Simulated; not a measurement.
# Optical spectrum of ZnS, level by level

Aim: to see which settings the spectrum of ZnS depends on, and what each costs. The cell comes from an older database entry, whose edges can differ from later determinations, mostly by under a per cent.

Program: an electronic-structure code. Level of theory: DFT, PBE, plane-wave PAW, default files, scalar-relativistic, independent-particle optical response without local fields. Results are calculated unless marked as measured.

Most raw output is cut from this account.

The database entry behind the starting cell differs from later determinations by our own check (about 0.1 % short), so it need not match the best structure at ambient conditions.

In doubt: masses and optical values from hybrid runs of this build are listed as unsure, which bears on optical spectra.

## 1. Set-up

It takes space group F-43m (No. 216, cubic). Conventional cell: a = 5.404 Å, b = 5.404 Å, c = 5.404 Å, α = 90.00°, β = 90.00°, γ = 90.00°. Nearest to Zn lie 4 S at 2.34 Å. S has 4 Zn at 2.34 Å nearest. Farther neighbours and most contacts between anions are not listed.

As a file:

```cif
data_structure
_symmetry_space_group_name_H-M 'F-43m'
_symmetry_Int_Tables_number 216
_cell_length_a 5.4040
_cell_length_b 5.4040
_cell_length_c 5.4040
_cell_angle_alpha 90.000
_cell_angle_beta 90.000
_cell_angle_gamma 90.000
_cell_volume 157.81
loop_
_atom_site_label
_atom_site_type_symbol
_atom_site_symmetry_multiplicity
_atom_site_Wyckoff_symbol
_atom_site_fract_x
_atom_site_fract_y
_atom_site_fract_z
_atom_site_occupancy
Zn1 Zn 4 c 0.25000 0.25000 0.25000 1
S1 S 4 a 0.00000 0.00000 0.00000 1
```

## 2. Spectrum

With the density converged, the vertical transitions are summed over the zone.

The input, input.yaml:

```yaml
crystal:
  lattice:
    - [0.0, 2.702, 2.702]
    - [2.702, 0.0, 2.702]
    - [2.702, 2.702, 0.0]
  atoms:
    - { symbol: Zn, position: [0.75, 0.75, 0.75] }
    - { symbol: S, position: [0.0, 0.0, 0.0] }
kpoints:
  mp_grid: { grid: [7, 7, 7] }
scf:
  occupations: { method: fixed }
hamiltonian:
  xc: pbe
  pseudopotentials: { kind: paw }
output:
  optics:
    e_range: [0, 20]
    de: 0.05
    sigma: 0.1
    nscf_kmesh: { grid: [10, 10, 10] }
    bands: { spectra_wanted_up_to: 20 }
```

The run is started by

```sh
$ dft run input.yaml --threads 4 --pin off --max-ram 8192MiB --backend cpu --events-out ev --progress --plain --runs-dir out
```

Run time: 6.3 s. Hardware: 4 threads of Arm Neoverse V2, shared host; peak memory 0.56 GiB; 24 s of CPU time.

Numbers from this step:

```
electronic dielectric constant ε∞, mean over x, y and z (by symmetry where fewer were run)                                                          : 6.305
absorption onset, first axis (α over 10⁴ cm⁻¹, or the direct gap if that lies higher)                                                               : 2.145 eV
main peak of Im epsilon, first axis                                                                                                                 : 5.940 eV
photocurrent from vertical transitions in a film 500 nm thick on a perfect mirror (two passes), AM1.5G, no front reflection, all carriers collected : 11.35 mA/cm²
least direct gap on the mesh                                                                                                                        : 2.109 eV
bands summed                                                                                                                                        : 30
spectra valid up to                                                                                                                                 : 31.49 eV
program's estimate of the k-sum error in Im epsilon                                                                                                 : 0.09 %
electrons in the f-sum                                                                                                                              : 8.927
```

The Im ε, any direction has structure finer than the step of the table below, so its rows give means over 0.5 eV, whole bins alone (the curve runs from 0 to 20 eV). Peaks (eV: height): 5.95: 21.8, 7.40: 10.6.

Im ε, any direction against photon energy; means over each step:

photon energy (eV), Im ε, any direction and a bar:
```
      1.5        0.0 
      2.0        0.1 
      2.5        0.8 #
      3.0        1.2 ##
      3.5        1.7 ###
      4.0        3.8 #######
      4.5        6.2 ###########
      5.0        5.4 ##########
      5.5        6.9 ############
      6.0       16.7 ##############################
      6.5        9.5 #################
      7.0        6.7 ############
      7.5        9.3 #################
      8.0        7.5 ##############
      8.5        5.1 #########
      9.0        3.8 #######
      9.5        2.8 #####
     10.0        2.5 ####
     10.5        2.8 #####
     11.0        2.0 ####
     11.5        1.6 ###
     12.0        1.6 ###
     12.5        1.4 ##
     13.0        1.1 ##
     13.5        1.1 ##
     14.0        0.9 ##
     14.5        0.6 #
     15.0        0.5 #
     15.5        0.5 #
     16.0        0.4 #
     16.5        0.5 #
     17.0        0.4 #
     17.5        0.4 #
     18.0        0.4 #
     18.5        0.3 #
     19.0        0.5 #
     19.5        0.4 #
```

## 3. Base functional on a coarse mesh, 7×7×7

A hybrid is affordable only on a coarse mesh and without interpolation, so the base functional is run as a yardstick in that way too.

input.yaml, the sections that differ from step 2:

```yaml
kpoints:
  mp_grid: { grid: [5, 5, 5] }
scf:
  occupations: { method: fixed }
  n_extra_bands: 12
output:
  optics:
    e_range: [0, 15]
    de: 0.05
    sigma: 0.2
    nscf_kmesh: { grid: [7, 7, 7] }
    kdotp_interpolation: "off"
    bands: scf
# crystal, hamiltonian: as in step 2
```

Run time: 1.2 s. Hardware: 4 threads; peak memory 0.28 GiB; 3.4 s of CPU time.

This step gave:

* electronic dielectric constant ε∞, mean over x, y and z (by symmetry where fewer were run): 6.415
* least direct gap on the mesh: 2.106 eV
* bands summed: 21
* spectra valid up to: 19.91 eV
* electrons in the f-sum: 8.137

The sum runs over mesh points 0.29 Å⁻¹ apart with no interpolation, so peaks are partly noise of the mesh and static values carry its error.

The runs together. The Im ε by photon energy; read off at these points:

```
photon energy (eV)  base run  base functional on a coarse mesh, 7×7×7
               1.0         0                                        0
               2.0    0.0142                                     1.56
               3.0      1.22                                    0.992
               4.0      3.28                                     8.06
               5.0      5.37                                     8.96
               6.0      20.1                                     17.2
               7.0      6.39                                     6.44
               7.4      10.6                                     13.3
               8.0      7.44                                     5.11
               9.0      3.82                                     5.55
              10.0      2.43                                     1.81
              11.0      2.02                                     2.62
              12.0      1.58                                     1.33
              13.0      1.09                                    0.983
              14.0     0.888                                    0.740
              15.0     0.547                                    0.602
              16.0     0.419                                        -
              17.0     0.452                                        -
              18.0     0.414                                        -
              19.0     0.473                                        -
              20.0     0.293                                        -
```

ε∞ goes from 6.30 to 6.42 and the least direct gap stays at 2.11 eV, in 18 % of the base run's time. The lines are 0.2 eV wide here and 0.1 eV there, which moves peaks by itself. This run lacks the estimate for the higher bands; the summed bands alone gave 6.24 in the other.

## 4. Hybrid HSE06

A hybrid functional mixes in exact exchange, which opens the gap towards quasiparticle values at a higher cost.

This step: DFT, HSE06, plane-wave PAW, default files, scalar-relativistic, independent-particle optical response without local fields.

input.yaml, the sections that differ from step 3:

```yaml
hamiltonian:
  xc: hse06
  pseudopotentials: { kind: paw }
output:
  optics:
    e_range: [0, 15]
    de: 0.05
    sigma: 0.2
    nscf_kmesh: { grid: [8, 8, 8] }
    bands: scf
# crystal, kpoints, scf: as in step 3
```

Wall time 3.3 min (4 threads); peak memory 0.83 GiB; 13 min of CPU time.

Read-outs, printed or worked out from the files:

- electronic dielectric constant ε∞, mean over x, y and z (by symmetry where fewer were run): 4.900
- least direct gap on the mesh: 3.340 eV
- spectra valid up to: 14.07 eV
- electrons in the f-sum: 9.125

The sum runs over mesh points 0.25 Å⁻¹ apart with no interpolation, so peaks are partly noise of the mesh and static values carry its error.

The runs together. Table of Im ε by photon energy; read off at these points:

| photon energy (eV) | yardstick | hybrid HSE06 |
| --- | --- | --- |
| 1.50 | 2.1e-4 | 0 |
| 2.00 | 1.56 | 0 |
| 2.50 | 0.0430 | 0 |
| 3.00 | 0.992 | 0.0407 |
| 3.50 | 0.984 | 0.389 |
| 4.00 | 8.06 | 0.243 |
| 4.10 | 10.2 | 0.862 |
| 4.50 | 0.662 | 0.930 |
| 5.00 | 8.96 | 1.95 |
| 5.20 | 13.1 | 4.41 |
| 5.50 | 5.43 | 3.54 |
| 5.90 | 19.1 | 3.38 |
| 6.00 | 17.2 | 5.45 |
| 6.50 | 8.42 | 6.73 |
| 7.00 | 6.44 | 13.5 |
| 7.10 | 8.16 | 16.4 |
| 7.40 | 13.3 | 8.51 |
| 7.50 | 12.9 | 9.01 |
| 8.00 | 5.11 | 6.54 |
| 8.50 | 5.59 | 9.39 |
| 8.65 | 3.60 | 10.3 |
| 9.00 | 5.55 | 6.47 |
| 9.50 | 1.76 | 7.28 |
| 10.00 | 1.81 | 4.38 |
| 10.50 | 3.05 | 2.89 |
| 11.00 | 2.62 | 1.31 |
| 11.50 | 1.25 | 2.35 |
| 12.00 | 1.33 | 2.27 |
| 12.50 | 1.77 | 1.63 |
| 13.00 | 0.983 | 1.63 |
| 13.50 | 1.29 | 1.30 |
| 14.00 | 0.740 | 1.77 |
| 14.50 | 0.578 | - |
| 15.00 | 0.602 | - |

Against “base functional on a coarse mesh, 7×7×7”: ε∞ goes from 6.42 to 4.90 and the least direct gap goes from 2.11 to 3.34 eV, at 169 times that run's time.

## 5. Functional r2SCAN

The geometry of step 2 again, with the functional and the cutoff changed.

Total energies of two functionals don't compare. The cutoff isn't typed and follows the default for these files.

One rung up from the GGA: a meta-GGA.

This step: DFT, r2SCAN, plane-wave PAW, default files, scalar-relativistic, independent-particle optical response without local fields.

The input, input.yaml:

```yaml
crystal:
  lattice:
    - [0.0, 2.702, 2.702]
    - [2.702, 0.0, 2.702]
    - [2.702, 2.702, 0.0]
  atoms:
    - { symbol: Zn, position: [0.75, 0.75, 0.75] }
    - { symbol: S, position: [0.0, 0.0, 0.0] }
kpoints:
  mp_grid: { grid: [7, 7, 7] }
scf:
  occupations: { method: fixed }
hamiltonian:
  xc: r2scan
  pseudopotentials: { kind: paw }
output:
  optics:
    e_range: [0, 20]
    de: 0.05
    sigma: 0.1
    nscf_kmesh: { grid: [10, 10, 10] }
    bands: { spectra_wanted_up_to: 20 }
```

The job ended after 10 s (4 threads; peak memory 0.68 GiB).

This step gave:

| Property | Result |
| --- | --- |
| electronic dielectric constant ε∞, mean over x, y and z (by symmetry where fewer were run) | 5.631 |
| absorption onset, first axis (α over 10⁴ cm⁻¹, or the direct gap if that lies higher) | 2.696 eV |
| main peak of Im epsilon, first axis | 6.390 eV |
| photocurrent from vertical transitions in a film 500 nm thick on a perfect mirror (two passes), AM1.5G, no front reflection, all carriers collected | 3.923 mA/cm² |
| least direct gap on the mesh | 2.665 eV |
| bands summed | 30 |
| spectra valid up to | 32.82 eV |
| electrons in the f-sum | 9.303 |

The Im ε has structure finer than the step of the table below, so its rows give means over 1 eV, whole bins alone (the curve runs from 0 to 20 eV). Peaks (eV: height): base run 6.0: 21.8, 7.4: 10.6; functional r2SCAN 6.4: 20.5, 7.8: 9.85.

The runs together. Table of Im ε by photon energy; means over each step:

| photon energy (eV) | base run | functional r2SCAN |
| --- | --- | --- |
| 1 | 0 | 0 |
| 2 | 0.233 | 4.8e-5 |
| 3 | 1.24 | 0.566 |
| 4 | 4.00 | 1.52 |
| 5 | 5.55 | 5.06 |
| 6 | 13.1 | 9.69 |
| 7 | 7.84 | 9.17 |
| 8 | 7.35 | 8.20 |
| 9 | 3.81 | 5.04 |
| 10 | 2.60 | 2.82 |
| 11 | 2.10 | 2.59 |
| 12 | 1.56 | 1.69 |
| 13 | 1.12 | 1.39 |
| 14 | 0.855 | 1.05 |
| 15 | 0.552 | 0.716 |
| 16 | 0.456 | 0.523 |
| 17 | 0.440 | 0.435 |
| 18 | 0.390 | 0.438 |
| 19 | 0.432 | 0.378 |

ε∞ goes from 6.30 to 5.63, the least direct gap goes from 2.11 to 2.66 eV, the onset goes from 2.14 to 2.70 eV and the main peak goes from 5.94 to 6.39 eV, at 1.6 times the base run's time.

## 6. Functional LDA

The cell stays as it is, so only the potential changes with the functional.

This step: DFT, LDA, plane-wave PAW, default files, scalar-relativistic, independent-particle optical response without local fields.

Changes to input.yaml since step 5:

```diff
@@ -13,3 +13,3 @@
 hamiltonian:
-  xc: r2scan
+  xc: lda
   pseudopotentials: { kind: paw }
```

Run time: 6.3 s. Hardware: 4 threads; peak memory 0.56 GiB; 24 s of CPU time.

Read-outs, printed or worked out from the files:

| Quantity | Value |
| --- | --- |
| electronic dielectric constant ε∞, mean over x, y and z (by symmetry where fewer were run) | 6.703 |
| absorption onset, first axis (α over 10⁴ cm⁻¹, or the direct gap if that lies higher) | 1.897 eV |
| main peak of Im epsilon, first axis | 5.765 eV |
| photocurrent from vertical transitions in a film 500 nm thick on a perfect mirror (two passes), AM1.5G, no front reflection, all carriers collected | 16.67 mA/cm² |
| least direct gap on the mesh | 1.857 eV |
| spectra valid up to | 31.26 eV |
| electrons in the f-sum | 8.918 |

The Im ε has structure finer than the step of the table below, so its rows give means over 1 eV, whole bins alone (the curve runs from 0 to 20 eV). Peaks (eV: height): base run 6.0: 21.8, 7.4: 10.6; functional LDA 5.8: 22.5, 7.2: 10.6.

The runs together. Im ε against photon energy; means over each step:

```csv
photon energy (eV),base run,functional LDA
1,0,0
2,0.233,0.513
3,1.24,1.55
4,4.00,5.12
5,5.55,5.99
6,13.1,13.8
7,7.84,7.99
8,7.35,6.80
9,3.81,3.51
10,2.60,2.52
11,2.10,1.95
12,1.56,1.49
13,1.12,1.07
14,0.855,0.803
15,0.552,0.538
16,0.456,0.449
17,0.440,0.429
18,0.390,0.377
19,0.432,0.411
```

ε∞ goes from 6.30 to 6.70, the least direct gap goes from 2.11 to 1.86 eV, the onset goes from 2.14 to 1.90 eV and the main peak goes from 5.94 to 5.76 eV, at about the same cost.

## 7. Functional PBEsol

Another local or semilocal functional on the same cell shows how much of the result is the choice of functional.

This step: DFT, PBEsol, plane-wave PAW, default files, scalar-relativistic, independent-particle optical response without local fields.

Changes to input.yaml since step 6:

```diff
@@ -13,3 +13,3 @@
 hamiltonian:
-  xc: lda
+  xc: pbesol
   pseudopotentials: { kind: paw }
```

Elapsed: 6.4 s, on 4 threads; peak memory 0.56 GiB; 24 s of CPU time.

Read-outs, printed or worked out from the files:

- electronic dielectric constant ε∞, mean over x, y and z (by symmetry where fewer were run): 6.531
- absorption onset, first axis (α over 10⁴ cm⁻¹, or the direct gap if that lies higher): 2.011 eV
- main peak of Im epsilon, first axis: 5.829 eV
- photocurrent from vertical transitions in a film 500 nm thick on a perfect mirror (two passes), AM1.5G, no front reflection, all carriers collected: 14.03 mA/cm²
- least direct gap on the mesh: 1.972 eV
- spectra valid up to: 31.32 eV
- electrons in the f-sum: 8.933

The Im ε has structure finer than the step of the table below, so its rows give means over 1 eV, whole bins alone (the curve runs from 0 to 20 eV). Peaks (eV: height): base run 6.0: 21.8, 7.4: 10.6; functional PBEsol 5.8: 22.1, 7.3: 10.6.

The runs together. The Im ε by photon energy; means over each step:

```
photon energy (eV)  base run  functional PBEsol
                 1         0                  0
                 2     0.233              0.372
                 3      1.24               1.39
                 4      4.00               4.58
                 5      5.55               5.72
                 6      13.1               13.7
                 7      7.84               8.03
                 8      7.35               7.01
                 9      3.81               3.60
                10      2.60               2.62
                11      2.10               1.99
                12      1.56               1.52
                13      1.12               1.10
                14     0.855              0.813
                15     0.552              0.540
                16     0.456              0.456
                17     0.440              0.431
                18     0.390              0.385
                19     0.432              0.432
```

ε∞ goes from 6.30 to 6.53, the least direct gap goes from 2.11 to 1.97 eV, the onset goes from 2.14 to 2.01 eV and the main peak goes from 5.94 to 5.83 eV, at about the same cost.

## 8. Runs side by side

Times are for 4 threads of Arm Neoverse V2, shared host. The series side by side:

```
no.                                                        run  electronic dielectric constant ε∞, mean over x, y and z (by symmetry where fewer were run)  least direct gap on the mesh (eV)     time  memory (GiB)
  1                                                   spectrum                                                                                       6.305                              2.109    6.3 s          0.56
  2  base functional on a coarse mesh, 7×7×7 (k not converged)                                                                                       6.415                              2.106    1.2 s          0.28
  3                             hybrid HSE06 (k not converged)                                                                                       4.900                              3.340  3.3 min          0.83
  4                                          functional r2SCAN                                                                                       5.631                              2.665     10 s          0.68
  5                                             functional LDA                                                                                       6.703                              1.857    6.3 s          0.56
  6                                          functional PBEsol                                                                                       6.531                              1.972    6.4 s          0.56
```

## 9. Summary of results

```
electronic dielectric constant ε∞, mean over x, y and z (by symmetry where fewer were run) (independent particles)                                  : 6.30
absorption onset, first axis (α over 10⁴ cm⁻¹, or the direct gap if that lies higher)                                                               : 2.14 eV
main peak of Im epsilon, first axis                                                                                                                 : 5.94 eV
photocurrent from vertical transitions in a film 500 nm thick on a perfect mirror (two passes), AM1.5G, no front reflection, all carriers collected : 11.3 mA/cm²
```

In words: ε∞ moves most in “hybrid HSE06, against base functional on a coarse mesh, 7×7×7” (-24 %), “functional r2SCAN” (-11 %) and “functional LDA” (+6 %). The absorption coefficient passes 10⁴ cm⁻¹ at 2.14 eV, inside the visible range. Across the runs of step 8 the electronic dielectric constant ε∞, mean over x, y and z (by symmetry where fewer were run) runs from 4.90 (hybrid HSE06 (k not converged)) to 6.70 (functional LDA), while the wall time spans a factor of 169. Excitons and phonon-assisted transitions are missing, and so are local fields; PBE gaps are as a rule too small, which pulls the onset down and ε∞ up. In the base run ε includes the program's bounded estimate of what the bands above those summed add.

[Logs are printed without paths, hosts, clocks, repeated set-up lines and the standing remarks that a program may print on its own settings, such as how far it seeks lower states.]

[Hosts, paths, dates, database ids (printed as entryN), source tags and the programs' standing remarks are cut or masked in the printed files.]
